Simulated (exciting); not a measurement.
**Core excitons at the Mg K edge of MgTe**

Wanted: the near-edge spectrum and the bound core excitons at the Mg K edge of MgTe.

Calculated with exciting sodium; X-ray absorption, core-level Bethe-Salpeter equation, exchange and statically screened direct term, Tamm-Dancoff, all-electron LAPW+lo PBEsol.

## (1) Set-up

Symmetry: F-43m, No. 216, cubic system. Conventional cell: a = 6.464 Å, b = 6.464 Å, c = 6.464 Å, α = 90.00°, β = 90.00°, γ = 90.00°. Nearest to Te lie 4 Mg at 2.80 Å. Nearest to Mg lie 4 Te at 2.80 Å. Farther neighbours and most contacts between anions are not listed.

Structure file:

```
Te Mg
1.0
     0.00000    3.23200    3.23200
     3.23200    0.00000    3.23200
     3.23200    3.23200    0.00000
Te Mg
1 1
Direct
  0.25000 0.25000 0.25000
  0.00000 0.00000 0.00000
```

Differences between curves are given as r.m.s. difference over r.m.s. height.

## (2) Ground state

The species files are the program's own, with muffin-tin radii set in the input.

The input, input.xml:

```
<input>
  <title>MgTe</title>
  <structure speciespath="." autormt="false" epslat="1.0e-5">
    <crystal>
      <basevect>0.0000000000 6.1075926112 6.1075926112</basevect>
      <basevect>6.1075926112 0.0000000000 6.1075926112</basevect>
      <basevect>6.1075926112 6.1075926112 0.0000000000</basevect>
    </crystal>
    <species speciesfile="Te.xml" rmt="2.300">
      <atom coord="0.2500000000 0.2500000000 0.2500000000"/>
    </species>
    <species speciesfile="Mg.xml" rmt="2.300">
      <atom coord="0.0000000000 0.0000000000 0.0000000000"/>
    </species>
  </structure>
  <groundstate do="fromscratch" xctype="GGA_PBE_SOL" ngridk="4 4 4" rgkmax="7" gmaxvr="14" nempty="8" swidth="0.001" maxscl="100" epsengy="1e-5"/>
</input>
```

Run with:

```
$ OMP_NUM_THREADS=1 mpirun -n 4 exciting
```

Numbers of over 12 decimals in the logs are rounded to 6 here.

The log of the run:

```text
EXCITING SODIUM started
********************************************************************************
* Ground-state run starting from atomic densities                              *
********************************************************************************
+ Starting initialization                                                      +
[... lattice and species ...]
 Spin treatment                             :    spin-unpolarised
 Number of Bravais lattice symmetries       :      48
[...]
valence-band maximum at    1      0.0000  0.0000  0.0000
     conduction-band minimum at    1      0.0000  0.0000  0.0000
+ Self-consistent loop stopped                                                 +
 STATE.OUT is written
********************************************************************************
* Groundstate module stopped                                                   *
********************************************************************************
 Total time spent (seconds)                 :        32.28
| EXCITING SODIUM stopped                                                      =
[key lines of the parts left out:]
Total energy                               :     -6993.98036848
Fermi energy                               :         0.10661525
```

Elapsed: 34 s, on 4 MPI ranks of Intel Xeon at 2.50GHz (Skylake/Cascade Lake), shared host.

The mesh shows a gap of 2.30 eV. Core levels (Dirac, from the valence top):

| atom | level | energy (eV) |
| --- | --- | --- |
| Mg | 1s1/2 | -1251.7 |

## (3) A richer basis for the empty states

Each species file gets more local orbitals, built from u and its energy derivative at 0.15 Ha and u at 0.9 Ha.

input.xml is that of step 2.

The input, SPECIES.xml, added lines:

```
<lo l="L">  <!-- L = 0, 1, 2 -->
  <wf matchingOrder="0" trialEnergy="0.1500" searchE="false"/>
  <wf matchingOrder="1" trialEnergy="0.1500" searchE="false"/>
  <wf matchingOrder="0" trialEnergy="0.9000" searchE="false"/>
</lo>
```

Run with:

```
$ OMP_NUM_THREADS=1 mpirun -n 4 exciting
```

The log of the run:

```text
EXCITING SODIUM started
********************************************************************************
* Ground-state run starting from atomic densities                              *
********************************************************************************
+ Starting initialization                                                      +
[... lattice and species ...]
 Spin treatment                             :    spin-unpolarised
 Number of Bravais lattice symmetries       :      48
[...]
valence-band maximum at    1      0.0000  0.0000  0.0000
     conduction-band minimum at    1      0.0000  0.0000  0.0000
+ Self-consistent loop stopped                                                 +
 STATE.OUT is written
********************************************************************************
* Groundstate module stopped                                                   *
********************************************************************************
 Total time spent (seconds)                 :        33.64
| EXCITING SODIUM stopped                                                      =
[key lines of the parts left out:]
Total energy                               :     -6993.98091824
Fermi energy                               :         0.10693009
```

The job ended after 36 s (4 MPI ranks).

Against the first ground state the total energy moves by -7 meV an atom and the gap by 0.00 eV.

## (4) Screening, kernels and BSE for Mg atom 2

The absorber has 4 Te at 2.80 Å (tetrahedral, site symmetry -43m).

input.xml, as its differences from that of step 3:

```diff
@@ -15,3 +15,20 @@
   </structure>
-  <groundstate do="fromscratch" xctype="GGA_PBE_SOL" ngridk="4 4 4" rgkmax="7" gmaxvr="14" nempty="8" swidth="0.001" maxscl="100" epsengy="1e-5"/>
+  <groundstate do="skip" xctype="GGA_PBE_SOL" ngridk="4 4 4" rgkmax="7" gmaxvr="14" nempty="8" swidth="0.001" maxscl="100" epsengy="1e-5"/>
+  <xs xstype="BSE" ngridk="4 4 4" ngridq="4 4 4" vkloff="0.097 0.273 0.493" rgkmax="7" nempty="29" gqmax="3" lmaxapwwf="5" lmaxemat="2" broad="0.01654" tevout="true">
+    <energywindow intv="45.643 47.260" points="440"/>
+    <screening screentype="full" nempty="50"/>
+    <BSE xas="true" xasspecies="2" xasatom="1" xasedge="K" bsetype="singlet" nstlxas="1 25"/>
+    <qpointset>
+      <qpoint>0 0 0</qpoint>
+    </qpointset>
+    <plan>
+      <doonly task="xsgeneigvec"/>
+      <doonly task="writepmatxs"/>
+      <doonly task="scrgeneigvec"/>
+      <doonly task="scrwritepmat"/>
+      <doonly task="screen"/>
+      <doonly task="scrcoulint"/>
+      <doonly task="exccoulint"/>
+    </plan>
+  </xs>
 </input>
```

The input, input.xml for the last start (plan only):

```
  <plan>
    <doonly task="bse"/>
  </plan>
```

Run with:

```
$ OMP_NUM_THREADS=1 mpirun -n 4 exciting
$ OMP_NUM_THREADS=4 exciting
```

The log of the run:

```text
| EXCITING SODIUM started for task xsgeneigvec ( 301)                          =
One-shot GS runs for BSE calculations
One-shot GS runs for k+qmt/2 grids
Info(xsgeneigvec): Generating eigenvectors for Q-point      1
Info(xsgeneigvec): Generation of eigenvectors finished
| EXCITING SODIUM started for task writepmatxs ( 320)                          =
Info(writepmatxs): Momentum matrix elements finished
| EXCITING SODIUM started for task scrgeneigvec ( 401)                         =
One-shot GS runs for BSE calculations
One-shot GS runs for k+qmt/2 grids
[...]
Info(setup_bse_block): Setting up RR part of hamiltonian
Info(setup_bse_block): Singlet spin state
Info(bse): Diagonalizing RR Hamiltonian (TDA)
Info(bse): Invoking Lapack routine ZHEEVR
      3200 eigen solutions found in the interval:
         i1=       1 i2=    3200
Info(bse): Writing excition energies and oscillator strengths to text file.
Info(makespectrum_dist): Making spectrum using formula for coupling with time reversed AR basis.
Info(makespectrum_dist): Using formalism for vanishing momentum transfer.
Info(writederived): Writing quantities derived from the macroscopic dielectric function.
Info(bselauncher): Spectrum finished for iqmt=  1
Info(bselauncher): All done for BSE type singlet
```

Elapsed: 18 min, on 4 MPI ranks.

Wall time by task: xsgeneigvec 8.1 s, writepmatxs 11 s, scrgeneigvec 5.5 s, scrwritepmat 4.5 s, screen 1.8 min, scrcoulint 4.9 min, exccoulint 9.8 min, bse 47 s.

The Mg K spectrum of Mg atom 2 (energy from the Kohn–Sham onset, core level to the lowest empty state found on the meshes used, 1254.02 eV; the ground-state mesh sets it, and the shifted mesh has its lowest transition 0.59 eV above it; Im ε scaled to the maximum of the singlet run; cut below the end of the band set):

| E (eV) | Im ε |
| --- | --- |
| -4.0 | 0.02 |
| -3.5 | 0.03 |
| -3.0 | 0.04 |
| -2.5 | 0.05 |
| -2.0 | 0.07 |
| -1.5 | 0.10 |
| -1.0 | 0.17 |
| -0.5 | 0.36 |
| 0.0 | 0.88 |
| 0.5 | 0.94 |
| 1.0 | 0.79 |
| 1.5 | 0.79 |
| 2.0 | 0.85 |
| 2.5 | 0.64 |
| 3.0 | 0.51 |
| 3.5 | 0.41 |
| 4.0 | 0.38 |
| 4.5 | 0.38 |
| 5.0 | 0.40 |
| 5.5 | 0.40 |
| 6.0 | 0.35 |
| 6.5 | 0.32 |
| 7.0 | 0.33 |
| 7.5 | 0.38 |
| 8.0 | 0.45 |
| 8.5 | 0.50 |
| 9.0 | 0.40 |
| 9.5 | 0.33 |
| 10.0 | 0.28 |
| 10.5 | 0.27 |
| 11.0 | 0.25 |
| 11.5 | 0.24 |
| 12.0 | 0.23 |
| 12.5 | 0.23 |
| 13.0 | 0.27 |
| 13.5 | 0.26 |
| 14.0 | 0.24 |
| 14.5 | 0.24 |
| 15.0 | 0.25 |
| 15.5 | 0.24 |
| 16.0 | 0.21 |
| 16.5 | 0.21 |
| 17.0 | 0.23 |
| 17.5 | 0.23 |
| 18.0 | 0.22 |
| 18.5 | 0.20 |
| 19.0 | 0.17 |
| 19.5 | 0.14 |

Maxima (height): 0.2 eV (1.00), 1.9 eV (0.87), 5.3 eV (0.41), 8.4 eV (0.50), 13.2 eV (0.27) and 17.3 eV (0.23).

The Hamiltonian has 3200 rows. The lowest groups of eigenvalues and the brightest ones, on the scale above (the program counts from the shifted mesh's onset, 0.59 eV higher). Core spinors bring spin-forbidden partners, so dark means forbidden by spin or by symmetry, and the shifted mesh splits states that symmetry would keep together:

| energy (eV) | states within 10 meV | relative strength |
| --- | --- | --- |
| -0.941 | 2 | 0.0052 |
| 0.044 | 2 | 1.00 |
| 0.138 | 2 | 0.95 |
| 0.160 | 2 | 0.96 |
| 0.216 | 2 | 0.014 |
| 0.426 | 2 | 0.32 |
| 0.491 | 2 | 0.29 |
| 0.531 | 2 | 0.28 |
| 1.961 | 2 | 0.35 |

## (5) Independent particles

input.xml, as its differences from that of step 4:

```diff
@@ -19,3 +19,3 @@
     <screening screentype="full" nempty="50"/>
-    <BSE xas="true" xasspecies="2" xasatom="1" xasedge="K" bsetype="singlet" nstlxas="1 25"/>
+    <BSE xas="true" xasspecies="2" xasatom="1" xasedge="K" bsetype="IP" nstlxas="1 25"/>
     <qpointset>
@@ -24,9 +24,3 @@
     <plan>
-      <doonly task="xsgeneigvec"/>
-      <doonly task="writepmatxs"/>
-      <doonly task="scrgeneigvec"/>
-      <doonly task="scrwritepmat"/>
-      <doonly task="screen"/>
-      <doonly task="scrcoulint"/>
-      <doonly task="exccoulint"/>
+      <doonly task="bse"/>
     </plan>
```

Run with:

```
$ OMP_NUM_THREADS=4 exciting
```

The log of the run:

```text
| EXCITING SODIUM started for task bse ( 445)                                  =
Info(bselauncher): Init time:    1.260460
Info(bselauncher): Setting up and diagonalizing BSE Hamiltonian.
Info(bselauncher): Using momentum transfer vectors from list :   1 to  1
Info(bselauncher): Distributing qmt-points over   1 processes.
Info(bselauncher): BSE type: IP
Info(bselauncher): Momentum transfer list index: iqmt=  1
Info(bselauncher): Momentum transfer: vqmtl=   0.000   0.000   0.000
Info(bse): Inspecting occupations...
Info(setranges_modxs): Number of non-reduced k-points:       64
[...]
highest unoccupied state:  38
  Opening gap with a scissor of:      0.000/H      0.000/eV
Info(select_transitions): Number of participating transitions:    3200
Info(bse): Selecting transitions...
Info(bse):bsegap (eV):  1254.600531
Info(bse): IP requested, nothing much to do
Info(bse): Writing excition energies and oscillator strengths to text file.
Info(makespectrum_dist): Making spectrum using formula for coupling with time reversed AR basis.
Info(makespectrum_dist): Using formalism for vanishing momentum transfer.
Info(writederived): Writing quantities derived from the macroscopic dielectric function.
Info(bselauncher): Spectrum finished for iqmt=  1
Info(bselauncher): All done for BSE type IP
```

Wall time 3 s (4 threads).

Maxima (height): 3.7 eV (0.55), 6.3 eV (0.44), 9.8 eV (0.54), 14.2 eV (0.36) and 18.7 eV (0.40); 1 lower ones aren't listed. The spectrum differs from the singlet run by 68 % r.m.s. Moving the earlier curve by +3.1 eV leaves 41 %. The highest maximum lies at 3.7 eV (0.55), against 0.2 eV (1.00).

## (6) Exchange alone

input.xml, as its differences from that of step 5:

```diff
@@ -19,3 +19,3 @@
     <screening screentype="full" nempty="50"/>
-    <BSE xas="true" xasspecies="2" xasatom="1" xasedge="K" bsetype="IP" nstlxas="1 25"/>
+    <BSE xas="true" xasspecies="2" xasatom="1" xasedge="K" bsetype="RPA" nstlxas="1 25"/>
     <qpointset>
```

Run with:

```
$ OMP_NUM_THREADS=4 exciting
```

The log of the run:

```text
| EXCITING SODIUM started for task bse ( 445)                                  =
Info(bselauncher): Init time:    1.318737
Info(bselauncher): Setting up and diagonalizing BSE Hamiltonian.
Info(bselauncher): Using momentum transfer vectors from list :   1 to  1
Info(bselauncher): Distributing qmt-points over   1 processes.
Info(bselauncher): BSE type: RPA
Info(bselauncher): Momentum transfer list index: iqmt=  1
Info(bselauncher): Momentum transfer: vqmtl=   0.000   0.000   0.000
Info(bse): Inspecting occupations...
Info(setranges_modxs): Number of non-reduced k-points:       64
[...]
Info(setup_bse_block): Setting up RR part of hamiltonian
Info(setup_bse_block): Using RPA approximation
Info(bse): Diagonalizing RR Hamiltonian (TDA)
Info(bse): Invoking Lapack routine ZHEEVR
      3200 eigen solutions found in the interval:
         i1=       1 i2=    3200
Info(bse): Writing excition energies and oscillator strengths to text file.
Info(makespectrum_dist): Making spectrum using formula for coupling with time reversed AR basis.
Info(makespectrum_dist): Using formalism for vanishing momentum transfer.
Info(writederived): Writing quantities derived from the macroscopic dielectric function.
Info(bselauncher): Spectrum finished for iqmt=  1
Info(bselauncher): All done for BSE type RPA
```

Wall time 50 s (4 threads).

Maxima (height): 3.7 eV (0.55), 6.3 eV (0.44), 9.8 eV (0.54), 14.2 eV (0.36) and 18.7 eV (0.40); 1 lower ones aren't listed. The spectrum is that of the independent-particle run within 1 %.

## (7) A changed run

In this try the input is made faulty on purpose, to show what that does.

input.xml, as its differences from that of step 6:

```diff
@@ -16,6 +16,6 @@
   <groundstate do="skip" xctype="GGA_PBE_SOL" ngridk="4 4 4" rgkmax="7" gmaxvr="14" nempty="8" swidth="0.001" maxscl="100" epsengy="1e-5"/>
-  <xs xstype="BSE" ngridk="4 4 4" ngridq="4 4 4" vkloff="0.097 0.273 0.493" rgkmax="7" nempty="29" gqmax="3" lmaxapwwf="5" lmaxemat="2" broad="0.01654" tevout="true">
+  <xs xstype="BSE" ngridk="4 4 4" ngridq="4 4 4" vkloff="0.097 0.273 0.493" rgkmax="7" nempty="29" gqmax="0.6" lmaxapwwf="5" lmaxemat="2" broad="0.01654" tevout="true">
     <energywindow intv="45.643 47.260" points="440"/>
     <screening screentype="full" nempty="50"/>
-    <BSE xas="true" xasspecies="2" xasatom="1" xasedge="K" bsetype="RPA" nstlxas="1 25"/>
+    <BSE xas="true" xasspecies="2" xasatom="1" xasedge="K" bsetype="singlet" nstlxas="1 25"/>
     <qpointset>
@@ -24,3 +24,6 @@
     <plan>
-      <doonly task="bse"/>
+      <doonly task="xsgeneigvec"/>
+      <doonly task="screen"/>
+      <doonly task="scrcoulint"/>
+      <doonly task="exccoulint"/>
     </plan>
```

The input, input.xml for the last start (plan only):

```
  <plan>
    <doonly task="bse"/>
  </plan>
```

Run with:

```
$ OMP_NUM_THREADS=1 mpirun -n 4 exciting
$ OMP_NUM_THREADS=4 exciting
```

The log of the run:

```text
| EXCITING SODIUM started for task xsgeneigvec ( 301)                          =
One-shot GS runs for BSE calculations
One-shot GS runs for k+qmt/2 grids
Info(xsgeneigvec): Generating eigenvectors for Q-point      1
Info(xsgeneigvec): Generation of eigenvectors finished
| EXCITING SODIUM started for task screen ( 430)                               =
Info(screenlauncher): Calculating screening for unshifted q-grid.
Info(screenlauncher): Number of q points:      10
Info(screenlauncher): lowest (partially)  unoccupied state:     14
[...]
Info(setup_bse_block): Setting up RR part of hamiltonian
Info(setup_bse_block): Singlet spin state
Info(bse): Diagonalizing RR Hamiltonian (TDA)
Info(bse): Invoking Lapack routine ZHEEVR
      3200 eigen solutions found in the interval:
         i1=       1 i2=    3200
Info(bse): Writing excition energies and oscillator strengths to text file.
Info(makespectrum_dist): Making spectrum using formula for coupling with time reversed AR basis.
Info(makespectrum_dist): Using formalism for vanishing momentum transfer.
Info(writederived): Writing quantities derived from the macroscopic dielectric function.
Info(bselauncher): Spectrum finished for iqmt=  1
Info(bselauncher): All done for BSE type singlet
```

It took 5.4 min on 4 MPI ranks.

Wall time by task: xsgeneigvec 7.8 s, screen 66 s, scrcoulint 3.1 min, exccoulint 5.3 s, bse 56 s.

The input has a fault: the cutoff of the kernels is far too low. Against the singlet run the r.m.s. difference is 41 %. The highest maximum lies at 2.4 eV (0.65), against 0.2 eV (1.00). The first bright state moves from 0.04 to 0.13 eV. The kernels miss the short-range part of the Coulomb interaction, its components above their cutoff.

| E (eV) | first run | this run |
| --- | --- | --- |
| -4.0 | 0.02 | 0.01 |
| -3.0 | 0.04 | 0.02 |
| -2.0 | 0.07 | 0.03 |
| -1.0 | 0.17 | 0.07 |
| 0.0 | 0.88 | 0.26 |
| 1.0 | 0.79 | 0.44 |
| 2.0 | 0.85 | 0.57 |
| 3.0 | 0.51 | 0.59 |
| 4.0 | 0.38 | 0.40 |
| 5.0 | 0.40 | 0.38 |
| 6.0 | 0.35 | 0.40 |
| 7.0 | 0.33 | 0.32 |
| 8.0 | 0.45 | 0.40 |
| 9.0 | 0.40 | 0.55 |
| 10.0 | 0.28 | 0.42 |
| 11.0 | 0.25 | 0.33 |
| 12.0 | 0.23 | 0.31 |
| 13.0 | 0.27 | 0.31 |
| 14.0 | 0.24 | 0.32 |
| 15.0 | 0.25 | 0.31 |
| 16.0 | 0.21 | 0.30 |
| 17.0 | 0.23 | 0.30 |
| 18.0 | 0.22 | 0.32 |
| 19.0 | 0.17 | 0.28 |

## (8) From independent particles to the full kernel

| level | curve passes 0.15 (eV) | highest maximum (eV) | its height |
| --- | --- | --- | --- |
| IP | 1.1 | 3.7 | 0.55 |
| RPA | 1.1 | 3.7 | 0.55 |
| singlet | -1.0 | 0.2 | 1.00 |

| E (eV) | IP | RPA | singlet |
| --- | --- | --- | --- |
| -4.0 | 0.01 | 0.01 | 0.02 |
| -3.0 | 0.01 | 0.01 | 0.04 |
| -2.0 | 0.02 | 0.02 | 0.07 |
| -1.0 | 0.02 | 0.02 | 0.17 |
| 0.0 | 0.05 | 0.05 | 0.88 |
| 1.0 | 0.15 | 0.14 | 0.79 |
| 2.0 | 0.24 | 0.24 | 0.85 |
| 3.0 | 0.43 | 0.42 | 0.51 |
| 4.0 | 0.52 | 0.51 | 0.38 |
| 5.0 | 0.40 | 0.40 | 0.40 |
| 6.0 | 0.43 | 0.43 | 0.35 |
| 7.0 | 0.38 | 0.38 | 0.33 |
| 8.0 | 0.32 | 0.32 | 0.45 |
| 9.0 | 0.41 | 0.41 | 0.40 |
| 10.0 | 0.54 | 0.54 | 0.28 |
| 11.0 | 0.45 | 0.45 | 0.25 |
| 12.0 | 0.38 | 0.38 | 0.23 |
| 13.0 | 0.34 | 0.34 | 0.27 |
| 14.0 | 0.36 | 0.36 | 0.24 |
| 15.0 | 0.34 | 0.34 | 0.25 |
| 16.0 | 0.36 | 0.36 | 0.21 |
| 17.0 | 0.32 | 0.32 | 0.23 |
| 18.0 | 0.37 | 0.37 | 0.22 |
| 19.0 | 0.39 | 0.39 | 0.17 |

## (9) Summary of results

- absorber and edge: Mg K, atom 2
- surroundings: 4 Te at 2.80 Å (tetrahedral, site symmetry -43m)
- first bright state: 0.04 eV from the Kohn–Sham onset, on this mesh
- highest maximum: 0.2 eV
- cost of the BSE run: 18 min on 4 MPI ranks of Intel Xeon at 2.50GHz (Skylake/Cascade Lake), shared host; the last task ran on as many threads

**Reading.** Is a core exciton bound? Undecided on this mesh: the first bright state (over 5 % of the brightest) lies at 0.04 eV from the Kohn–Sham onset and at -0.54 eV from the lowest bare transition of its own mesh; weaker or dark states reach down to -0.94 eV. Exchange alone changes the independent-particle spectrum by 0.2 % r.m.s. With 64 k points the binding energies are rough, and fine structure above the first lines is partly noise of the mesh. Exchange and the short-range direct term aren't converged in the kernel cutoff. The zero comes from the unshifted 4×4×4 ground-state mesh; it is exact only where the band minimum lies on that mesh. The Kohn–Sham onset, 1254 eV, is no photon energy (tabulated edge of the element: 1303 eV): the scale needs a rigid shift. No quasiparticle correction widens the gap or stretches the bands. Vibrations and energy-dependent lifetimes are left out. The structure is a Materials Project entry, computed there, and may be a hypothetical form.

[Banner, clock and machine lines of the logs are left out without a mark of their own.]

[Logs are printed without paths, hosts, clocks, repeated set-up lines and the standing remarks that a program may print on its own settings, such as how far it seeks lower states.]

[Hosts, paths, dates, database ids (printed as entryN), source tags and the programs' standing remarks are cut or masked in the printed files.]
